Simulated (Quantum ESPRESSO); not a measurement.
**Magnetic state of PrIn from several starts**

Wanted: the moments of PrIn and the energy of each order that was tried.

Calculated with Quantum ESPRESSO 7.5; RPBE; plane waves with SSSP 1.3 efficiency PBE potentials, no spin-orbit coupling.

Most raw output is cut from this account.

### Step 1. The structure

The structure is cubic, space group Pm-3m (No. 221). The conventional cell has a = 3.899 Å, b = 3.899 Å, c = 3.899 Å, α = 90.00°, β = 90.00°, γ = 90.00°. Nearest to Pr lie 8 In at 3.38 Å. In has 8 Pr at 3.38 Å nearest. Farther neighbours are not listed.

As a file:

```cif
data_structure
_symmetry_space_group_name_H-M 'Pm-3m'
_symmetry_Int_Tables_number 221
_cell_length_a 3.8987
_cell_length_b 3.8987
_cell_length_c 3.8987
_cell_angle_alpha 90.000
_cell_angle_beta 90.000
_cell_angle_gamma 90.000
_cell_volume 59.26
loop_
_atom_site_label
_atom_site_type_symbol
_atom_site_symmetry_multiplicity
_atom_site_Wyckoff_symbol
_atom_site_fract_x
_atom_site_fract_y
_atom_site_fract_z
_atom_site_occupancy
Pr1 Pr 1 b 0.50000 0.50000 0.50000 1
In1 In 1 a 0.00000 0.00000 0.00000 1
```

The cell comes from Materials Project 2023-11-01, a database of computed structures, and need not be the stable phase.

### Step 2. Run 1, typed as ferro +

The signs are those of the starting moments on the seeded atoms, the atoms that are given a moment.

ASE passes magmoms on as starting_magnetization. pw.x reads values of 1 or more as Bohr magnetons; where all are smaller, it reads them as fractions of the valence charge.

Input file pw.py:

```python
from ase import Atoms
from ase.calculators.espresso import Espresso, EspressoProfile

atoms = Atoms(['Pr', 'In'],
    cell=[[3.89873027, 0.0, 0.0],
         [0.0, 3.89873027, 0.0],
         [0.0, 0.0, 3.89873027]],
    scaled_positions=[[0.5, 0.5, 0.5],
         [0.0, 0.0, 0.0]],
    pbc=True,
    magmoms=[2.0, 0.0])
input_data = {
    'control': {'calculation': 'scf', 'prefix': 'pwscf', 'outdir': './tmp', 'disk_io': 'nowf'},
    'system': {'ecutwfc': 50.0, 'ecutrho': 400.0, 'nbnd': 21, 'input_dft': 'rpbe', 'occupations': 'smearing', 'smearing': 'fd', 'degauss': 0.00734986, 'nspin': 2},
    'electrons': {'conv_thr': 4e-09, 'electron_maxstep': 150, 'mixing_beta': 0.3},
}
atoms.calc = Espresso(
    profile=EspressoProfile(command='mpirun -n 2 pw.x -nk 2', pseudo_dir='pseudo'),
    pseudopotentials={'In': 'In.pbe-dn-rrkjus_psl.0.2.2.UPF', 'Pr': 'Pr.paw.z_13.atompaw.wentzcovitch.v1.2.upf'},
    input_data=input_data,
    kpts=(8, 8, 8),
    koffset=(0, 0, 0))
atoms.get_potential_energy()
energy = atoms.calc.results['free_energy']
print(f'free energy: {energy:.6f} eV')
print('site moments (muB):', atoms.get_magnetic_moments().round(3))
```

Started as:

```console
> OMP_NUM_THREADS=1 python3 pw.py > pw.log
```

Elapsed: 73 s, on 2 MPI ranks of Arm Neoverse V2, shared host; peak memory 0.76 GiB.

Spin moment in the atom's sphere by atom:

| atom | spin moment in the atom's sphere (μB) |
| --- | --- |
| Pr1 | 2.36 |
| In2 | 0.03 |

This step gave:

```yaml
smearing_term_ts: 0.2607 eV
magnetization: 2.653 μB
absolute_magnetization: 2.657 μB
final_state: ferromagnetic
```

### Step 3. Start 2: antiferro q=(0,1/2,1/2) +−

This order needs a doubled cell of 4 atoms. The wavevector q is in fractions of the reciprocal vectors of the crystal's primitive cell, as the cells of these inputs are built from it; moments change sign between cells as cos(2π q·R).

Input file pw.py:

```python
from ase import Atoms
from ase.calculators.espresso import Espresso, EspressoProfile

atoms = Atoms(['Pr', 'Pr', 'In', 'In'],
    cell=[[3.89873027, 0.0, 0.0],
         [0.0, 7.79746054, 0.0],
         [0.0, 3.89873027, 3.89873027]],
    scaled_positions=[[0.5, 0.0, 0.5],
         [0.5, 0.5, 0.5],
         [0.0, 0.0, 0.0],
         [0.0, 0.5, 0.0]],
    pbc=True,
    magmoms=[2.0, -2.0, 0.0, 0.0])
input_data = {
    'control': {'calculation': 'scf', 'prefix': 'pwscf', 'outdir': './tmp', 'disk_io': 'nowf'},
    'system': {'ecutwfc': 50.0, 'ecutrho': 400.0, 'nbnd': 35, 'input_dft': 'rpbe', 'occupations': 'smearing', 'smearing': 'fd', 'degauss': 0.00734986, 'nspin': 2},
    'electrons': {'conv_thr': 8e-09, 'electron_maxstep': 150, 'mixing_beta': 0.3},
}
atoms.calc = Espresso(
    profile=EspressoProfile(command='mpirun -n 2 pw.x -nk 2', pseudo_dir='pseudo'),
    pseudopotentials={'In': 'In.pbe-dn-rrkjus_psl.0.2.2.UPF', 'Pr': 'Pr.paw.z_13.atompaw.wentzcovitch.v1.2.upf'},
    input_data=input_data,
    kpts=(8, 4, 8),
    koffset=(0, 0, 0))
atoms.get_potential_energy()
energy = atoms.calc.results['free_energy']
print(f'free energy: {energy:.6f} eV')
print('site moments (muB):', atoms.get_magnetic_moments().round(3))
```

Input file espresso.pwi:

```
&CONTROL
   calculation      = 'scf'
   outdir           = './tmp'
   prefix           = 'pwscf'
   disk_io          = 'nowf'
   pseudo_dir       = 'pseudo'
/
&SYSTEM
   nbnd             = 35
   ecutwfc          = 50.0
   ecutrho          = 400.0
   occupations      = 'smearing'
   degauss          = 0.00734986
   smearing         = 'fd'
   nspin            = 2
   input_dft        = 'rpbe'
   starting_magnetization(1) = 2.0
   starting_magnetization(2) = -2.0
   starting_magnetization(3) = 0.0
   ntyp             = 3
   nat              = 4
   ibrav            = 0
/
&ELECTRONS
   electron_maxstep = 150
   conv_thr         = 8e-09
   mixing_beta      = 0.3
/
&IONS
/
&CELL
/
&FCP
/
&RISM
/
ATOMIC_SPECIES
Pr  140.90766 Pr.paw.z_13.atompaw.wentzcovitch.v1.2.upf
Pr1 140.90766 Pr.paw.z_13.atompaw.wentzcovitch.v1.2.upf
In  114.818 In.pbe-dn-rrkjus_psl.0.2.2.UPF

K_POINTS automatic
8 4 8  0 0 0

CELL_PARAMETERS angstrom
3.89873027000000 0.00000000000000 0.00000000000000
0.00000000000000 7.79746054000000 0.00000000000000
0.00000000000000 3.89873027000000 3.89873027000000

ATOMIC_POSITIONS angstrom
Pr  1.9493651350 1.9493651350 1.9493651350  
Pr1 1.9493651350 5.8480954050 1.9493651350  
In  0.0000000000 0.0000000000 0.0000000000  
In  0.0000000000 3.8987302700 0.0000000000
```

Started as:

```console
> OMP_NUM_THREADS=1 python3 pw.py > pw.log
```

Run time: 13 min. Hardware: 2 MPI ranks; peak memory 1.5 GiB.

Residual by cycle:

cycle, log10 residual and a bar from the least value:
```
        1        1.3 ###########################
        5        1.3 ###########################
        8        1.8 ##############################
       12        0.8 ########################
       16        0.9 #########################
       19        0.5 ######################
       23       -0.3 ##################
       26       -2.7 ###
       30       -2.5 ####
       34       -3.2 
       37       -3.0 #
       41       -2.7 ###
```

The run was cut off at its time limit.

After 41 cycles the residual stands at 0.0022.

### Step 4. Start 3: antiferro q=(1/2,1/2,1/2) +−

The cell is doubled to 4 atoms to hold this order.

Edit pw.py of step 3 so:

```diff
@@ -4,9 +4,9 @@
 atoms = Atoms(['Pr', 'Pr', 'In', 'In'],
-    cell=[[3.89873027, 0.0, 0.0],
-         [0.0, 7.79746054, 0.0],
-         [0.0, 3.89873027, 3.89873027]],
-    scaled_positions=[[0.5, 0.0, 0.5],
-         [0.5, 0.5, 0.5],
+    cell=[[7.79746054, 0.0, 0.0],
+         [3.89873027, 3.89873027, 0.0],
+         [3.89873027, 0.0, 3.89873027]],
+    scaled_positions=[[0.75, 0.5, 0.5],
+         [0.25, 0.5, 0.5],
          [0.0, 0.0, 0.0],
-         [0.0, 0.5, 0.0]],
+         [0.5, 0.0, 0.0]],
     pbc=True,
@@ -22,3 +22,3 @@
     input_data=input_data,
-    kpts=(8, 4, 8),
+    kpts=(4, 8, 8),
     koffset=(0, 0, 0))
```

Started as:

```console
> OMP_NUM_THREADS=1 python3 pw.py > pw.log
```

Run time: 13 min. Hardware: 2 MPI ranks; peak memory 1.4 GiB; 25 min of CPU time.

Spin moment in the atom's sphere by atom:

| atom | spin moment in the atom's sphere (μB) |
| --- | --- |
| Pr1 | 2.17 |
| Pr2 | -2.27 |
| In3 | -0.02 |
| In4 | -0.02 |

Read from the output:

| Item | Value |
| --- | --- |
| smearing term TS | 0.6732 eV |
| magnetization | -0.259 μB |
| absolute magnetization | 4.7 μB |
| final state | antiferromagnetic |

### Step 5. Run 4 (antiferro q=(0,0,1/2) +−)

This order needs a doubled cell of 4 atoms.

Edit pw.py of step 4 so:

```diff
@@ -4,9 +4,9 @@
 atoms = Atoms(['Pr', 'Pr', 'In', 'In'],
-    cell=[[7.79746054, 0.0, 0.0],
-         [3.89873027, 3.89873027, 0.0],
-         [3.89873027, 0.0, 3.89873027]],
-    scaled_positions=[[0.75, 0.5, 0.5],
-         [0.25, 0.5, 0.5],
+    cell=[[3.89873027, 0.0, 0.0],
+         [0.0, 3.89873027, 0.0],
+         [0.0, 0.0, 7.79746054]],
+    scaled_positions=[[0.5, 0.5, 0.25],
+         [0.5, 0.5, 0.75],
          [0.0, 0.0, 0.0],
-         [0.5, 0.0, 0.0]],
+         [0.0, 0.0, 0.5]],
     pbc=True,
@@ -22,3 +22,3 @@
     input_data=input_data,
-    kpts=(4, 8, 8),
+    kpts=(8, 8, 4),
     koffset=(0, 0, 0))
```

Started as:

```console
> OMP_NUM_THREADS=1 python3 pw.py > pw.log
```

Elapsed: 12 min, on 2 MPI ranks; peak memory 1.5 GiB; 24 min of CPU time.

Numbers from this step:

```
smearing term TS       : 0.5387 eV
magnetization          : 0 μB
absolute magnetization : 5.207 μB
final state            : antiferromagnetic
largest moment         : 2.329 μB
```

### Step 6. Start 5: no spin polarisation

Input file pw.py:

```python
from ase import Atoms
from ase.calculators.espresso import Espresso, EspressoProfile

atoms = Atoms(['Pr', 'In'],
    cell=[[3.89873027, 0.0, 0.0],
         [0.0, 3.89873027, 0.0],
         [0.0, 0.0, 3.89873027]],
    scaled_positions=[[0.5, 0.5, 0.5],
         [0.0, 0.0, 0.0]],
    pbc=True)
input_data = {
    'control': {'calculation': 'scf', 'prefix': 'pwscf', 'outdir': './tmp', 'disk_io': 'nowf'},
    'system': {'ecutwfc': 50.0, 'ecutrho': 400.0, 'nbnd': 20, 'input_dft': 'rpbe', 'occupations': 'smearing', 'smearing': 'fd', 'degauss': 0.00734986},
    'electrons': {'conv_thr': 4e-09, 'electron_maxstep': 150, 'mixing_beta': 0.3},
}
atoms.calc = Espresso(
    profile=EspressoProfile(command='mpirun -n 2 pw.x -nk 2', pseudo_dir='pseudo'),
    pseudopotentials={'In': 'In.pbe-dn-rrkjus_psl.0.2.2.UPF', 'Pr': 'Pr.paw.z_13.atompaw.wentzcovitch.v1.2.upf'},
    input_data=input_data,
    kpts=(8, 8, 8),
    koffset=(0, 0, 0))
atoms.get_potential_energy()
energy = atoms.calc.results['free_energy']
print(f'free energy: {energy:.6f} eV')
```

Started as:

```console
> OMP_NUM_THREADS=1 python3 pw.py > pw.log
```

Run time: 46 s. Hardware: 2 MPI ranks; peak memory 0.72 GiB; 91 s of CPU time.

Numbers from this step:

* smearing term TS: 0.4860 eV
* final state: non-magnetic (no spin polarisation)

### Step 7. An input with a fault

One input was spoiled on purpose, to see how the program answers.

Input file pw.in:

```
&CONTROL
  calculation = 'scf'
  prefix = 'pwscf'
  outdir = './tmp'
  pseudo_dir = './pseudo'
  disk_io = 'nowf'
/
&SYSTEM
  ibrav = 0
  nat = 2
  ntyp = 2
  ecutwfc = 50
  ecutrho = 400
  nbnd = 21
  input_dft = 'rpbe'
  occupations = 'fixed'
  nspin = 2
  starting_magnetization(1) = 0.1538
  starting_magnetization(2) = 0
/
&ELECTRONS
  conv_thr = 4d-09
  electron_maxstep = 60
  mixing_beta = 0.3
/
ATOMIC_SPECIES
Pr    140.9077 Pr.paw.z_13.atompaw.wentzcovitch.v1.2.upf
In    114.8180 In.pbe-dn-rrkjus_psl.0.2.2.UPF
CELL_PARAMETERS angstrom
   3.8987302700    0.0000000000    0.0000000000
   0.0000000000    3.8987302700    0.0000000000
   0.0000000000    0.0000000000    3.8987302700
ATOMIC_POSITIONS crystal
Pr      0.5000000000    0.5000000000    0.5000000000
In      0.0000000000    0.0000000000    0.0000000000
K_POINTS automatic
8 8 8 0 0 0
```

Started as:

```console
> OMP_NUM_THREADS=1 mpirun -n 2 pw.x -nk 2 -in pw.in > pw.out
```

Wall time 0.5 s (2 MPI ranks); peak memory 0.05 GiB.

The input was rejected at the start.

The program's message: “iosys (1): fixed occupations and lsda need tot_magnetization”

The fault put into the input: fixed occupations for a magnet without a total moment.

### Step 8. Ranking

An order is kept where moments of 0.15 μB or more survive with the typed signs; meshes match where a doubled cell samples the same k points as the first cell.

Orders:

| start | final state | typed order kept | energy over the lowest (meV a seeded atom) | largest site moment (μB) | net moment (μB a cell of the first run) | mesh matched | CPU time (s) |
| --- | --- | --- | --- | --- | --- | --- | --- |
| ferro + | ferromagnetic | yes | 0 | 2.362 | 2.653 | yes | 145.8 |
| antiferro q=(1/2,1/2,1/2) +- | antiferromagnetic | yes | 124.7 | 2.272 | 0.1296 | yes | 1505 |
| antiferro q=(0,0,1/2) +- | antiferromagnetic | yes | 8.888 | 2.329 | 0 | yes | 1432 |
| no spin polarisation | non-magnetic | - | 699.8 | 0 | 0 | yes | 91.05 |

### Step 9. What came out

```
lowest state found      : ferromagnetic (from ferro +)
largest site moment     : 2.36 μB
next state with moments : antiferromagnetic, 8.89 meV a seeded atom higher
state without moments   : 700 meV a seeded atom higher
```

What this shows: Forming the moments gains more than four times the spread of the orders, as local moments do. The smearing terms TS of the orders run from 261 to 337 meV a seeded atom, so the differences would change at a smaller width: an order with a larger TS is lowered more by the smearing. The start antiferro q=(1/2,1/2,1/2) +- ends with a net moment, so its opposed moments are unequal and it may be another orbital state. Only these 4 starts were compared; other wavevectors, canted and longer-period orders were not. 1 further start did not converge. Open 4f shells have many stationary orbital fillings, so the state need not be the lowest, and spin-only moments miss the orbital part. Without a U the 4f states are treated as itinerant, which they seldom are. The pseudopotentials were made with another functional, an inconsistency that can move energies. Energies are free energies at an electronic temperature of 1160 K, which lowers moments and differences where the moments are itinerant.

[Logs and program files are shortened in this print: banners, set-up blocks, solver, clock and traceback lines can be left out without a mark of their own.]

[Logs are printed without paths, hosts, clocks, repeated set-up lines and the standing remarks that a program may print on its own settings, such as how far it seeks lower states.]

[Hosts, paths, dates, database ids (printed as entryN), source tags and the programs' standing remarks are cut or masked in the printed files.]

[Where a cell is said to come from a database of computed structures, the database is the Materials Project.]
